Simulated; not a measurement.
# Lattice dynamics of AgI (Fm-3m), part 3 of 3

Aim: the vibrations of AgI (Fm-3m), their spectra, and whether the structure is stable.

DFT LDA, scalar-relativistic, plane waves, PAW; PAW set soft_1.

So far, highest frequency on the path or at a solved wavevector (cm⁻¹): step 6 (the dispersion) 119. Also lowest frequency on the path (cm⁻¹): step 6 -26.0. The relaxed cell has a = 5.900 Å (conventional setting).

## Step 7: The same by displaced supercells

Finite displacements in a 2×2×2 supercell give force constants from forces alone. They are exact at the wavevectors that the supercell holds, where they check the linear-response result.

Input file input.yaml:

```yaml
crystal:
  lattice:
    - [0.0, 2.9498348938, 2.9498348938]
    - [2.9498348938, 0.0, 2.9498348938]
    - [2.9498348938, 2.9498348938, 0.0]
  atoms:
    - { symbol: Ag, position: [0.0, 0.0, 0.0] }
    - { symbol: I, position: [0.5, 0.5, 0.5] }
kpoints:
  mp_grid: { grid: [12, 12, 12] }
hamiltonian:
  xc: lda
  pseudopotentials: { kind: paw, paw: { folder: soft_1 }, xc_functional: pbe }
scf:
  occupations: { method: gaussian, width: 0.01 }
output:
  eigenvalues: true
phonons:
  method: fd
  supercell: [2, 2, 2]
  temperatures: { t_max: 1000, t_step: 50 }
  qpath:
    path:
      - [[0.0, 0.0, 0.0], [0.5, 0.0, 0.5], [0.625, 0.25, 0.625]]
      - [[0.375, 0.375, 0.75], [0.0, 0.0, 0.0], [0.5, 0.5, 0.5], [0.5, 0.25, 0.75], [0.5, 0.0, 0.5]]
    npoints: 10
```

Command:

```bash
dft run input.yaml --threads 4 --pin off --max-ram 10240MiB --backend cpu --events-out ev --progress --plain --runs-dir out
```

Numbers of over 12 decimals in the logs are rounded to 6 here.

The log of the run:

```text
[...]
Crystal: 16 atoms, lattice volume = 410.689 Å³
Basis set: ecut = 420 eV, 7991 PW (Γ)
Bands: 163, of which v1, the nominal top of the filled ones, is band 144 counted from 1 (143 counted from 0)
Symmetry: 384 space group operations
k-points: 16 of 216
[...]
SCF iter   1: F=—  HF=-118514.914814 eV  |F-HF|=—  |Δ(HF+E_count)|=         —  Δρ=5.38e-8  dr2=1.52e-11  ethr=1.00e-12  ⟨swp⟩=3.0  Hψ=6877  notcnv=0
[...]
SCF iter   2: F=-118514.914814 eV  HF=-118514.914814 eV  |F-HF|=2.91e-11  |Δ(HF+E_count)|=  5.82e-11  Δρ=2.42e-8  dr2=2.73e-12  ethr=1.00e-12  ⟨swp⟩=3.0  Hψ=6048  notcnv=0
SCF 1 converged in 2 iterations: F = -118514.914814 eV  dr2 = 2.73e-12
[...]
Crystal: 2 atoms, lattice volume = 51.336 Å³
Basis set: ecut = 420 eV, 965 PW (Γ), exchange–correlation on 60×60×60 points (8 copies of the dense FFT grid, shifted against one another)
Bands: 22, of which v1, the nominal top of the filled ones, is band 18 counted from 1 (17 counted from 0)
Symmetry: 48 space group operations
k-points: 72 of 1728
[...]
SCF iter   2: F=-14814.364352 eV  HF=-14814.364352 eV  |F-HF|=1.31e-9  |Δ(HF+E_count)|=   1.75e-8  Δρ=1.63e-6  dr2=1.53e-9  ethr=2.99e-12  ⟨swp⟩=6.4  Hψ=6436  notcnv=0
SCF 2 converged in 2 iterations: F = -14814.364352 eV  dr2 = 1.53e-9
[...]
k-points: 163 of 1728 (irreducible under 8 space group operations, time reversal used)
[...]
SCF iter   3: F=-14814.364352 eV  HF=-14814.364352 eV  |F-HF|=6.18e-11  |Δ(HF+E_count)|=  1.51e-10  Δρ=5.34e-7  dr2=7.57e-11  ethr=1.00e-12  ⟨swp⟩=6.9  Hψ=16677  notcnv=0
SCF 3 converged in 3 iterations: F = -14814.364352 eV  dr2 = 7.57e-11
[...]
Bands: 19, of which v1, the nominal top of the filled ones, is band 18 counted from 1 (17 counted from 0)
k-points: 182 of 1728 (irreducible under 12 space group operations)
[...]
Eigensolver: Dense (182 Hₖ)
SCF iter   1: F=—  HF=-14814.355620 eV  |F-HF|=—  |Δ(HF+E_count)|=         —  Δρ=2.25e-4  dr2=3.29e-6  ethr=1.00e-1
[...]
SCF iter   4: F=-14814.355623 eV  HF=-14814.355623 eV  |F-HF|=3.91e-9  |Δ(HF+E_count)|=   3.07e-7  Δρ=5.72e-6  dr2=8.95e-9  ethr=2.97e-9
SCF 1 converged in 4 iterations: F = -14814.355623 eV  dr2 = 8.95e-9
[...]
Symmetry: 8 space group operations
k-points: 30 of 216 (time reversal used)
[...]
SCF iter   7: F=-118514.914807 eV  HF=-118514.914807 eV  |F-HF|=0.00e0  |Δ(HF+E_count)|=  2.91e-11  Δρ=3.19e-8  dr2=4.53e-12  ethr=1.00e-12  ⟨swp⟩=6.1  Hψ=21551  notcnv=0
SCF 2 converged in 7 iterations: F = -118514.914807 eV  dr2 = 4.53e-12
[...]
SCF iter   8: F=-118514.914806 eV  HF=-118514.914806 eV  |F-HF|=1.46e-11  |Δ(HF+E_count)|=  1.46e-11  Δρ=2.54e-8  dr2=2.21e-12  ethr=1.00e-12  ⟨swp⟩=5.4  Hψ=20310  notcnv=0
SCF 3 converged in 8 iterations: F = -118514.914806 eV  dr2 = 2.21e-12
[...]
SCF converged after 2 iterations
Free energy (F): -118514.914814 eV
[...]
Internal energy: -118514.914814 eV  (E = F + TS)
E sigma→0 (E₀):  -118514.914814 eV
Fermi energy:    11.054027 eV
[...]
--- Band table (eV; the first three rows and the last of 16) ---
  k-point 0: bands = [... 140 lower, 10.9741, 10.9741, 10.9741, 10.9741, 11.1334, 11.1334, 11.1334, 11.8611, ... 15 higher]
  k-point 1: bands = [... 140 lower, 10.7479, 10.7479, 10.8700, 10.8700, 11.4700, 11.4700, 11.4700, 12.3752, ... 15 higher]
  k-point 2: bands = [... 140 lower, 10.2033, 10.2033, 10.5914, 10.5914, 12.2538, 12.2538, 12.2538, 13.3051, ... 15 higher]
  k-point 15: bands = [... 140 lower, 10.1618, 10.1618, 10.6102, 10.6102, 13.9621, 13.9621, 14.1475, 14.1475, ... 15 higher]
--- Phonons: 2 displaced members + reference (amplitude 0.0025 Å, Σ member SCF iterations 15) ---
  symmetry images taken by strict's conditions (phonons.symmetry_images: auto; settled by no image being taken that strict refuses); asymmetry of the core-correction force 4.4e-15 eV/Å at the most on a site, 4.6e-14 eV/Å summed over every site of the supercell
  ASR residual: 4.095e-4 → 0.000e0 eV/Å²; symmetrization residual: 7.589e-5 eV/Å²
  largest component of a force at the reference: 9.9e-29 eV/Å
  ASR residual per site (eV/Å²): 4.09e-4 1.92e-4
  Γ frequencies (cm⁻¹): 0.00 0.00 0.00 74.42 74.42 74.42
[...]
ε∞ (high-frequency dielectric tensor):
        8.754076     0.000000    -0.000000
        0.000000     8.754076     0.000000
       -0.000000     0.000000     8.754076
[...]
Born effective charges Z* (e; rows j = field, columns β = displacement):
    site 0:
         1.65663    0.00000    0.00000
         0.00000    1.65663    0.00000
         0.00000    0.00000    1.65663
    site 1:
        -1.65663   -0.00000   -0.00000
        -0.00000   -1.65663   -0.00000
        -0.00000   -0.00000   -1.65663
  Z* charge neutrality: 1.175e-3 e pre-enforcement
[...]
optical modes at Γ without the LO–TO term, one row a degenerate level:
      ω (cm⁻¹)  modes    IR ((D/Å)²/amu)
         74.42      3             3.2577
  optical modes at Γ + LO–TO along q̂ = [1.0000, 0.0000, 0.0000]:
      ω (cm⁻¹)  modes    IR ((D/Å)²/amu)
         74.42      2             2.1718
        103.40      1             1.0859
  optical modes at Γ + LO–TO along q̂ = [0.0000, 1.0000, 0.0000]:
      ω (cm⁻¹)  modes    IR ((D/Å)²/amu)
         74.42      2             2.1718
        103.40      1             1.0859
  optical modes at Γ + LO–TO along q̂ = [0.0000, 0.0000, 1.0000]:
      ω (cm⁻¹)  modes    IR ((D/Å)²/amu)
         74.42      2             2.1718
        103.40      1             1.0859
[...]
```

It took 2.8 min on 4 threads of Arm Neoverse V1, shared host; peak memory 2.7 GiB.

This step gave:

```yaml
atoms_in_the_supercell: 16
sum_rule_residual_before_enforcement: 4.09e-4 eV/Å²
lowest_frequency_on_the_path: -26.02 cm⁻¹
highest_optical_mode_at_the_zone_centre_no_lo_to_term: 74.42 cm⁻¹
lowest_optical_zone_centre_mode: 74.42 cm⁻¹
```

Interpolated from a 2×2×2 supercell, rough between the solved points, with the LO-TO term (at Γ the limit along the path; where Γ stands inside the path, tables give the limit on arrival). Phonon branches along the path, in cm⁻¹:

```csv
point,branch 1,branch 2,branch 3,branch 4,branch 5,branch 6
Γ,0,0,0,74,74,103
halfway,21,21,77,85,85,86
X,32,32,49,97,97,119
halfway,32,42,48,93,98,116
U,30,46,61,83,100,110
jump to K,30,46,61,83,100,110
halfway,9,22,62,76,87,102
Γ,0,0,0,74,74,103
halfway,-3,-3,66,69,69,110
L,-26,-26,68,68,94,116
halfway,25,38,71,72,92,112
W,42,42,68,75,106,106
halfway,36,47,48,90,99,114
X,32,32,49,97,97,119
```

The phonon branches as a text plot (rows in cm⁻¹):

```
    116 |           *****                     ********       ****
    110 |         **     **                ***        ***  **
    104 |**      *         **  ************              ****
     98 |  **   *   ******* ***                        **    ****
     92 |    **  ***   **      *               ********       *
     86 |      **        **  ** **            *             **
     80 |   ****            *  *  ***                      *
     73 |***    *          *    *   *******  *       ******
     67 |    **             ***  ***       ***********   ***
     61 |        *        *    ***
     55 |         **     *                 *                *
     49 |   *       ******        **                         ****
     43 |              *  **              *            ****** *
     37 |  *          *     *       *                 * *   ****
     31 |        **********  **          *           * *       **
     25 |       *          *   *                      *
     19 | *    *            *   *    *              *
     13 |   ***              **  ***    *            *
      7 |  *                   **   **   ***
      1 |**                          ****
     -5 |                                   *
    -11 |                                    *     **
    -17 |                                     *
    -23 |                                      *****
         Γ           X  U|K            Γ         L        W     X
```

Tetrahedra on a 18×18×18 mesh, mean over bins of 2 cm-1. Interpolated from a 2×2×2 supercell, rough between the solved points. Table of phonon density of states by wavenumber; read off at these points:

```csv
wavenumber (cm⁻¹),phonon density of states (1/cm⁻¹/cell)
-27.0,0
-23.0,0.00436
-19.0,0.00712
-15.0,0.00658
-11.0,0.00666
-7.0,0.00636
-3.0,0.0067
1.0,0.00766
5.0,0.0127
9.0,0.0316
13.0,0.0317
17.0,0.0327
21.0,0.0373
25.0,0.0429
29.0,0.0565
33.0,0.0699
37.0,0.0470
41.0,0.0447
45.0,0.0442
47.0,0.0414
51.0,0.0150
55.0,0.0201
59.0,0.0338
63.0,0.0873
67.0,0.0767
71.0,0.0600
75.0,0.0754
79.0,0.0702
83.0,0.0776
87.0,0.0525
91.0,0.0852
95.0,0.0539
99.0,0.0551
103.0,0.0622
107.0,0.0743
109.0,0.0876
111.0,0.0864
115.0,0.0335
119.0,4.1e-4
```

At Γ the two methods differ by at most 0.0 cm⁻¹.

## Step 8: Summary of results

```
space group after relaxation (within 0.01 Å)            : Fm-3m
volume per atom                                         : 25.7 Å³
gap on the k-mesh                                       : 0.159 eV
highest optical mode at the zone centre (no LO-TO term) : 74.4 cm⁻¹
lowest optical zone-centre mode                         : 74.4 cm⁻¹
lowest mode on the q mesh (acoustic modes at Γ apart)   : -26.0 cm⁻¹
highest frequency on the path or at a solved wavevector : 119 cm⁻¹
imaginary modes on the 4×4×4 q mesh                     : yes
```

**Reading.** Modes are clearly imaginary (beyond 10i cm⁻¹) at 1 of the 8 irreducible wavevectors, most at q = (0, 0, -0.5) (26.0i cm⁻¹), so this structure is not a minimum of the energy. Without the field, the optical modes at Γ form one degenerate level at 74 cm⁻¹. Finite displacements and linear response differ by 0.0 cm⁻¹ in the highest zone-centre mode. Spin-orbit coupling is left out, which can matter for the heavy elements here. The PAW files were made for PBE and serve the other functionals too. These are harmonic frequencies at zero temperature: anharmonic shifts, linewidths and thermal expansion are left out.

[Logs are printed without paths, hosts, clocks, repeated set-up lines and the standing remarks that a program may print on its own settings, such as how far it seeks lower states.]

[Hosts, paths, dates, database ids (printed as entryN), source tags and the programs' standing remarks are cut or masked in the printed files.]
